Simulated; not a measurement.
# Cost against accuracy in the optics of Rb2H2SO (model structure)

How far do the settings move the optical read-outs of Rb2H2SO (model structure)? The structure is a model built here, which may or may not match a known phase. It was built so: 1 of the 2 S atoms of the cell replaced by O in the P2_1/m structure of RbHS.

Method: DFT, PBE, plane-wave PAW, default files, scalar-relativistic, independent-particle optical response without local fields.

## (1) Starting point

It takes space group Pm (No. 6, monoclinic). Conventional cell: a = 4.359 Å, b = 4.892 Å, c = 6.560 Å, α = 90.00°, β = 101.59°, γ = 90.00°. Nearest to Rb lie 3 H at 2.94 Å and 2 O at 3.24 to 3.32 Å and 4 S at 3.25 to 3.31 Å. Rb has 3 H at 2.94 Å and 2 S at 3.24 to 3.32 Å and 4 O at 3.25 to 3.31 Å nearest. Nearest to S lie 3 H at 1.28 to 3.34 Å and 6 Rb at 3.24 to 3.32 Å. Nearest to O lie 3 H at 1.28 to 3.34 Å and 6 Rb at 3.24 to 3.32 Å. H has 1 O at 1.28 Å and 2 H at 2.83 Å and 3 Rb at 2.94 Å nearest. Nearest to H lie 1 S at 1.28 Å and 2 H at 2.83 Å and 3 Rb at 2.94 Å. 1 of the 2 S atoms of the cell replaced by O in the P2_1/m structure of RbHS. Farther neighbours and most contacts between anions are not listed.

## (2) Relaxation

The structure was built or cut out here, so it is relaxed before any spectrum is computed.

This step: DFT, PBE, plane-wave PAW, default files, scalar-relativistic, relaxation.

input.yaml

```yaml
crystal:
  lattice:
    - [4.35860149, 0.0, 0.0]
    - [0.0, 4.89158131, 0.0]
    - [-1.31776073, 0.0, 6.42598498]
  atoms:
    - { symbol: Rb, position: [0.76906979, 0.75, 0.23841733] }
    - { symbol: Rb, position: [0.23093021, 0.25, 0.76158267] }
    - { symbol: S, position: [0.26510864, 0.25, 0.25988824] }
    - { symbol: O, position: [0.73489136, 0.75, 0.74011176] }
    - { symbol: H, position: [0.47894254, 0.75, 0.605535] }
    - { symbol: H, position: [0.52105746, 0.25, 0.394465] }
kpoints:
  mp_grid: { grid: [5, 5, 4] }
scf:
  occupations: { method: fermi_dirac, width: 0.05 }
hamiltonian:
  xc: pbe
  pseudopotentials: { kind: paw }
output:
  forces: true
  stress: true
relax:
  f_tol: 0.02
  max_steps: 50
  cell: {}
```

The run is started by

```bash
> dft run input.yaml --threads 2 --pin off --max-ram 5120MiB --backend cpu --events-out ev --progress --plain --runs-dir out
```

Numbers of over 12 decimals in the logs are rounded to 6 here.

The program printed:

```text
Engine: dft, x86_64-unknown-linux-gnu
Pseudopotentials: kind: paw
Pseudopotential: Rb, paw, valence charge 9, recommended cutoff 420 eV (normal), Rb.paw
Pseudopotential: S, paw, valence charge 6, recommended cutoff 420 eV (normal), S.paw
Pseudopotential: O, paw, valence charge 6, recommended cutoff 420 eV (normal), O.paw
[...]
cell:  # Å, volume = 144.2216 Å³
    - [4.375840, 0, 0.054250]
    - [0, 4.659048, 0]
    - [-1.242991, 0, 7.058697]
  atoms:
    - { symbol: Rb, position: [0.740534, 0.750000, 0.150105] }
    - { symbol: Rb, position: [0.150317, 0.250000, 0.752411] }
    - { symbol: S, position: [0.264756, 0.250000, 0.282568] }
    - { symbol: O, position: [0.692422, 0.750000, 0.777411] }
    - { symbol: H, position: [0.606234, 0.750000, 0.643784] }
    - { symbol: H, position: [0.545736, 0.250000, 0.393721] }
[key lines of the parts left out:]
SCF converged after 6 iterations
Free energy (F): -8039.510025 eV
Fermi energy:    3.327495 eV
P = ⅓ Tr σ = 0.0044 GPa (0.044 kbar)
```

Run time: 84 s. Hardware: 2 threads of Intel Xeon Platinum 8488C (Sapphire Rapids), shared host; peak memory 0.46 GiB.

Relaxation path (22 of 29):

| step | energy less that of the first step (eV) | largest force component (eV/Å) | pressure (GPa) | volume (Å³) |
| --- | --- | --- | --- | --- |
| 1 | 0.0000 | 3.9713 | -0.98 | 137.00 |
| 2 | -1.1056 | 2.3232 | -0.74 | 139.21 |
| 4 | -1.2690 | 1.5633 | -0.45 | 138.11 |
| 5 | -1.3561 | 0.5588 | 0.27 | 137.70 |
| 6 | -1.4003 | 0.3921 | 0.18 | 139.35 |
| 8 | -1.4226 | 0.5047 | 0.34 | 140.72 |
| 9 | -1.4314 | 0.2708 | 0.05 | 143.18 |
| 10 | -1.4356 | 0.0638 | 0.03 | 143.43 |
| 12 | -1.4344 | 0.2069 | -0.14 | 144.31 |
| 13 | -1.4359 | 0.0220 | 0.02 | 143.54 |
| 14 | -1.4361 | 0.0614 | 0.03 | 143.44 |
| 16 | -1.4364 | 0.0082 | -0.02 | 143.41 |
| 17 | -1.4367 | 0.0967 | -0.03 | 143.05 |
| 18 | -1.4368 | 0.0366 | -0.02 | 143.04 |
| 20 | -1.4370 | 0.0305 | -0.01 | 142.85 |
| 21 | -1.4370 | 0.0039 | 0.00 | 142.87 |
| 22* | -1.4471 | 0.0114 | 0.10 | 142.87 |
| 24 | -1.4483 | 0.0628 | -0.03 | 143.96 |
| 25 | -1.4491 | 0.0030 | 0.01 | 143.94 |
| 26 | -1.4491 | 0.0494 | 0.00 | 144.13 |
| 28 | -1.4491 | 0.0063 | 0.00 | 144.22 |
| 29* | -1.4504 | 0.0047 | 0.00 | 144.22 |

Relaxation steps marked * repeat the geometry before them on a plane-wave basis chosen anew for their cell, so energy and pressure can jump there. Other such steps can lie between the rows shown. Relaxation steps 3, 7, 12, 15 were tried and not accepted.

The run keeps the 2 symmetry operations that it works with, so distortions that break them were not tested.

| cell as run | before | after | change |
| --- | --- | --- | --- |
| a (Å) | 4.359 | 4.376 | +0.4 % |
| b (Å) | 4.892 | 4.659 | -4.8 % |
| c (Å) | 6.560 | 7.167 | +9.3 % |
| β (°) | 101.59 | 99.28 | -2.3 % |
| volume (Å³/atom) | 22.83 | 24.04 | +5.3 % |

The atoms that moved most (Å, as changes of fractional coordinates times the final cell):

| atom | dx | dy | dz | length |
| --- | --- | --- | --- | --- |
| Rb1 | -0.015 | 0.000 | -0.625 | 0.625 |
| H5 | 0.509 | 0.000 | 0.277 | 0.580 |
| O4 | -0.232 | 0.000 | 0.261 | 0.349 |
| Rb2 | -0.341 | 0.000 | -0.069 | 0.348 |
| S3 | -0.030 | 0.000 | 0.160 | 0.163 |
| H6 | 0.109 | 0.000 | -0.004 | 0.109 |

Final coordinates:

```cif
data_structure
_symmetry_space_group_name_H-M 'P 1'
_symmetry_Int_Tables_number 1
_cell_length_a 4.3762
_cell_length_b 4.6590
_cell_length_c 7.1673
_cell_angle_alpha 90.000
_cell_angle_beta 99.277
_cell_angle_gamma 90.000
_cell_volume 144.22
loop_
_atom_site_label
_atom_site_type_symbol
_atom_site_fract_x
_atom_site_fract_y
_atom_site_fract_z
_atom_site_occupancy
Rb1 Rb 0.74053 0.75000 0.15011 1
Rb2 Rb 0.15032 0.25000 0.75241 1
S3 S 0.26476 0.25000 0.28257 1
O4 O 0.69242 0.75000 0.77741 1
H5 H 0.60623 0.75000 0.64378 1
H6 H 0.54574 0.25000 0.39372 1
```

The relaxation ends with a largest force component of 0.0047 eV/Å and a pressure of 0.00 GPa.

## (3) Spectrum

With the density converged, the vertical transitions are summed over the zone.

This step: DFT, PBE, plane-wave PAW, default files, scalar-relativistic, independent-particle optical response without local fields.

input.yaml

```yaml
crystal:
  lattice:
    - [4.3758404219, 0.0, 0.0542500278]
    - [0.0, 4.6590477411, 0.0]
    - [-1.2429906284, 0.0, 7.0586970105]
  atoms:
    - { symbol: Rb, position: [0.7405335979, 0.75, 0.1501050709] }
    - { symbol: Rb, position: [0.1503171524, 0.25, 0.7524112427] }
    - { symbol: S, position: [0.2647563218, 0.25, 0.2825680424] }
    - { symbol: O, position: [0.6924222762, 0.75, 0.7774106126] }
    - { symbol: H, position: [0.6062341948, 0.75, 0.643783667] }
    - { symbol: H, position: [0.5457364568, 0.25, 0.3937213644] }
kpoints:
  mp_grid: { grid: [5, 5, 3] }
scf:
  occupations: { method: fixed }
hamiltonian:
  xc: pbe
  pseudopotentials: { kind: paw }
output:
  optics:
    e_range: [0, 20]
    de: 0.05
    sigma: 0.1
    nscf_kmesh: { grid: [6, 6, 4] }
    bands: auto
```

The program printed:

```text
[...]
Crystal: 6 atoms, lattice volume = 144.222 Å³
Basis set: ecut = 420 eV, 2819 PW (Γ)
Bands: 22, of which v1, the nominal top of the filled ones, is band 16 counted from 1 (15 counted from 0)
[...]
k-points: 24 of 75 (time reversal used)
[...]
SCF 1 converged in 10 iterations: F = -8039.509973 eV  dr2 = 1.68e-12
[...]
SCF converged after 10 iterations
Free energy (F): -8039.509973 eV
[...]
Fermi energy:    1.803806 eV
[...]
(head of the table of spectra)
# eps_inf(xx yy zz) = 2.811705 2.762364 2.749750
# eps_inf_bands = all
# eps_inf_summed_bands(xx yy zz) = 2.796494 2.746564 2.737401
# eps_inf_completed(xx yy zz) = 2.811705 2.762364 2.749750
# k_sum = mesh_cells
# eps2_relative_error = 0.0012
# eps_inf_relative_error = 0.0037
# f_sum_n_eff(xx yy zz) = 26.177210 26.011853 26.832202 of n_electrons = 32.000000
# f_sum_n_eff_momentum_only(xx yy zz) = 28.735055 28.554546 29.368986
# n_bands = 81
# n_bands_set_by = photon_energy
# valid_up_to_ev = 30.200199
# evaluated_top_ev = 57.700000
# all_electron_strengths = true
# band_completion = completed
# lanczos_steps = 8
# wanted_up_to_ev = 25.700000
# change_inside_cells = 0.0001 (estimated)
```

Run time: 1.8 min. Hardware: 2 threads; peak memory 1.6 GiB.

Numbers from this step:

| Quantity | Value |
| --- | --- |
| electronic dielectric constant ε∞, mean over x, y and z (by symmetry where fewer were run) | 2.775 |
| absorption onset, first axis (α over 10⁴ cm⁻¹, or the direct gap if that lies higher) | 3.069 eV |
| main peak of Im epsilon, first axis | 8.537 eV |
| photocurrent from vertical transitions in a film 500 nm thick on a perfect mirror (two passes), AM1.5G, no front reflection, all carriers collected | 1.945 mA/cm² |
| least direct gap on the mesh | 2.908 eV |
| bands summed | 81 |
| spectra valid up to | 30.20 eV |
| program's estimate of the k-sum error in Im epsilon | 0.12 % |
| electrons in the f-sum | 26.18 |

The Im ε has structure finer than the step of the table below, so its rows give means over 1 eV, whole bins alone (the curve runs from 0 to 20 eV). Peaks (eV: height): E ∥ x 5.2: 2.87, 8.6: 4.48, 15.4: 2.19, 18.1: 1.94; E ∥ y 5.4: 2.33, 6.3: 2.90, 9.7: 2.12, 15.4: 1.83, 18.8: 2.27, 19.8: 2.04; E ∥ z 6.3: 2.96, 8.5: 3.52, 15.3: 2.17, 16.7: 1.85, 17.9: 1.88.

Table of Im ε by photon energy; means over each step:

| photon energy (eV) | E ∥ x | E ∥ y | E ∥ z |
| --- | --- | --- | --- |
| 2 | 0 | 0 | 0 |
| 3 | 0.122 | 0.245 | 0.0465 |
| 4 | 0.597 | 0.702 | 0.406 |
| 5 | 1.97 | 1.59 | 0.917 |
| 6 | 1.29 | 2.32 | 2.42 |
| 7 | 1.59 | 1.39 | 1.86 |
| 8 | 3.01 | 1.71 | 2.56 |
| 9 | 3.00 | 1.92 | 2.59 |
| 10 | 1.49 | 1.53 | 1.21 |
| 11 | 1.11 | 1.12 | 1.02 |
| 12 | 0.846 | 1.10 | 0.853 |
| 13 | 0.737 | 1.00 | 1.10 |
| 14 | 0.826 | 1.10 | 1.30 |
| 15 | 1.28 | 1.13 | 1.72 |
| 16 | 1.11 | 1.13 | 1.37 |
| 17 | 1.57 | 1.49 | 1.54 |
| 18 | 1.76 | 1.75 | 1.69 |
| 19 | 1.64 | 1.97 | 1.67 |

## (4) Functional revpbe

Against step 3, at the same geometry, the functional changes.

This step: DFT, revPBE, plane-wave PAW, default files, scalar-relativistic, independent-particle optical response without local fields.

input.yaml, as its differences from that of step 3:

```diff
@@ -17,3 +17,3 @@
 hamiltonian:
-  xc: pbe
+  xc: revpbe
   pseudopotentials: { kind: paw }
```

Total energies of two functionals don't compare.

The program printed:

```text
[...]
Crystal: 6 atoms, lattice volume = 144.222 Å³
Basis set: ecut = 420 eV, 2819 PW (Γ)
Bands: 22, of which v1, the nominal top of the filled ones, is band 16 counted from 1 (15 counted from 0)
[...]
k-points: 24 of 75 (time reversal used)
[...]
SCF 1 converged in 10 iterations: F = -8053.145150 eV  dr2 = 9.18e-12
[...]
SCF converged after 10 iterations
Free energy (F): -8053.145150 eV
[...]
Fermi energy:    1.965288 eV
[...]
(head of the table of spectra)
# eps_inf(xx yy zz) = 2.728004 2.671178 2.671481
# eps_inf_bands = all
# eps_inf_summed_bands(xx yy zz) = 2.712948 2.655531 2.659265
# eps_inf_completed(xx yy zz) = 2.728004 2.671178 2.671481
# k_sum = mesh_cells
# eps2_relative_error = 0.0011
# eps_inf_relative_error = 0.0037
# f_sum_n_eff(xx yy zz) = 26.214896 26.049377 26.866243 of n_electrons = 32.000000
# f_sum_n_eff_momentum_only(xx yy zz) = 28.731041 28.549439 29.368186
# n_bands = 81
# n_bands_set_by = photon_energy
# valid_up_to_ev = 30.325304
# evaluated_top_ev = 57.900000
# all_electron_strengths = true
# band_completion = completed
# lanczos_steps = 8
# wanted_up_to_ev = 25.850000
# change_inside_cells = 0.0001 (estimated)
```

Run time: 85 s. Hardware: 2 threads; peak memory 1.6 GiB; 2.8 min of CPU time.

Numbers from this step:

| Property | Result |
| --- | --- |
| electronic dielectric constant ε∞, mean over x, y and z (by symmetry where fewer were run) | 2.690 |
| absorption onset, first axis (α over 10⁴ cm⁻¹, or the direct gap if that lies higher) | 3.304 eV |
| main peak of Im epsilon, first axis | 8.699 eV |
| photocurrent from vertical transitions in a film 500 nm thick on a perfect mirror (two passes), AM1.5G, no front reflection, all carriers collected | 0.9979 mA/cm² |
| least direct gap on the mesh | 3.132 eV |
| spectra valid up to | 30.33 eV |
| program's estimate of the k-sum error in Im epsilon | 0.11 % |
| electrons in the f-sum | 26.21 |

The Im ε, E ∥ x has structure finer than the step of the table below, so its rows give means over 1 eV, whole bins alone (the curve runs from 0 to 20 eV). Peaks (eV: height): base run 5.2: 2.87, 8.6: 4.48, 15.4: 2.19, 18.1: 1.94; functional revpbe 5.3: 2.69, 8.7: 4.60, 15.7: 2.25, 18.3: 1.98.

The runs together, line E ∥ x. The Im ε, E ∥ x by photon energy; means over each step:

| photon energy (eV) | base run | functional revpbe |
| --- | --- | --- |
| 2 | 0 | 0 |
| 3 | 0.122 | 0.0414 |
| 4 | 0.597 | 0.454 |
| 5 | 1.97 | 1.72 |
| 6 | 1.29 | 1.21 |
| 7 | 1.59 | 1.48 |
| 8 | 3.01 | 2.79 |
| 9 | 3.00 | 3.35 |
| 10 | 1.49 | 1.53 |
| 11 | 1.11 | 1.07 |
| 12 | 0.846 | 0.831 |
| 13 | 0.737 | 0.760 |
| 14 | 0.826 | 0.717 |
| 15 | 1.28 | 0.950 |
| 16 | 1.11 | 1.37 |
| 17 | 1.57 | 1.51 |
| 18 | 1.76 | 1.77 |
| 19 | 1.64 | 1.77 |

ε∞ goes from 2.77 to 2.69, the least direct gap goes from 2.91 to 3.13 eV, the onset goes from 3.07 to 3.30 eV and the main peak goes from 8.54 to 8.70 eV, in 77 % of the base run's time.

## (5) Denser mesh, 8×8×6

A change of the response mesh tests the sum over the zone.

This step: DFT, PBE, plane-wave PAW, default files, scalar-relativistic, independent-particle optical response without local fields.

input.yaml, as its differences from that of step 4:

```diff
@@ -17,3 +17,3 @@
 hamiltonian:
-  xc: revpbe
+  xc: pbe
   pseudopotentials: { kind: paw }
@@ -24,3 +24,3 @@
     sigma: 0.1
-    nscf_kmesh: { grid: [6, 6, 4] }
+    nscf_kmesh: { grid: [8, 8, 6] }
     bands: auto
```

The program printed:

```text
[...]
Crystal: 6 atoms, lattice volume = 144.222 Å³
Basis set: ecut = 420 eV, 2819 PW (Γ)
Bands: 22, of which v1, the nominal top of the filled ones, is band 16 counted from 1 (15 counted from 0)
[...]
k-points: 24 of 75 (time reversal used)
[...]
SCF 1 converged in 10 iterations: F = -8039.509973 eV  dr2 = 1.68e-12
[...]
SCF converged after 10 iterations
Free energy (F): -8039.509973 eV
[...]
Fermi energy:    1.803806 eV
[...]
(head of the table of spectra)
# eps_inf(xx yy zz) = 2.811756 2.762325 2.749770
# eps_inf_bands = all
# eps_inf_summed_bands(xx yy zz) = 2.796515 2.746579 2.737407
# eps_inf_completed(xx yy zz) = 2.811756 2.762325 2.749770
# k_sum = mesh_cells
# eps2_relative_error = 0.0005
# eps_inf_relative_error = 0.0037
# f_sum_n_eff(xx yy zz) = 26.175061 26.010081 26.830844 of n_electrons = 32.000000
# f_sum_n_eff_momentum_only(xx yy zz) = 28.735294 28.555229 29.369425
# n_bands = 81
# n_bands_set_by = photon_energy
# valid_up_to_ev = 30.140181
# evaluated_top_ev = 57.650000
# all_electron_strengths = true
# band_completion = completed
# lanczos_steps = 8
# wanted_up_to_ev = 25.700000
# change_inside_cells = 0.0001 (estimated)
```

Wall time 3.4 min (2 threads); peak memory 2.6 GiB; 5.7 min of CPU time.

This step gave:

| Item | Value |
| --- | --- |
| electronic dielectric constant ε∞, mean over x, y and z (by symmetry where fewer were run) | 2.775 |
| absorption onset, first axis (α over 10⁴ cm⁻¹, or the direct gap if that lies higher) | 3.069 eV |
| main peak of Im epsilon, first axis | 8.538 eV |
| photocurrent from vertical transitions in a film 500 nm thick on a perfect mirror (two passes), AM1.5G, no front reflection, all carriers collected | 1.945 mA/cm² |
| least direct gap on the mesh | 2.908 eV |
| spectra valid up to | 30.14 eV |
| program's estimate of the k-sum error in Im epsilon | 0.05 % |
| electrons in the f-sum | 26.18 |

The Im ε, E ∥ x has structure finer than the step of the table below, so its rows give means over 1 eV, whole bins alone (the curve runs from 0 to 20 eV). Peaks (eV: height): base run 5.2: 2.87, 8.6: 4.48, 15.4: 2.19, 18.1: 1.94; denser mesh, 8×8×6 5.2: 2.87, 8.6: 4.48, 15.4: 2.19, 18.1: 1.94.

The runs together, line E ∥ x. Im ε, E ∥ x against photon energy; means over each step:

| photon energy (eV) | base run | denser mesh, 8×8×6 |
| --- | --- | --- |
| 2 | 0 | 0 |
| 3 | 0.122 | 0.122 |
| 4 | 0.597 | 0.598 |
| 5 | 1.97 | 1.97 |
| 6 | 1.29 | 1.29 |
| 7 | 1.59 | 1.59 |
| 8 | 3.01 | 3.01 |
| 9 | 3.00 | 3.00 |
| 10 | 1.49 | 1.49 |
| 11 | 1.11 | 1.11 |
| 12 | 0.846 | 0.846 |
| 13 | 0.737 | 0.737 |
| 14 | 0.826 | 0.826 |
| 15 | 1.28 | 1.28 |
| 16 | 1.11 | 1.11 |
| 17 | 1.57 | 1.57 |
| 18 | 1.76 | 1.76 |
| 19 | 1.64 | 1.64 |

ε∞ stays at 2.77, the least direct gap stays at 2.91 eV, the onset stays at 3.07 eV and the main peak stays at 8.54 eV, at 1.9 times the base run's time.

(Part 1 of 2 ends here.)

[Logs are printed without paths, hosts, clocks, repeated set-up lines and the standing remarks that a program may print on its own settings, such as how far it seeks lower states.]

[Hosts, paths, dates, database ids (printed as entryN), source tags and the programs' standing remarks are cut or masked in the printed files.]
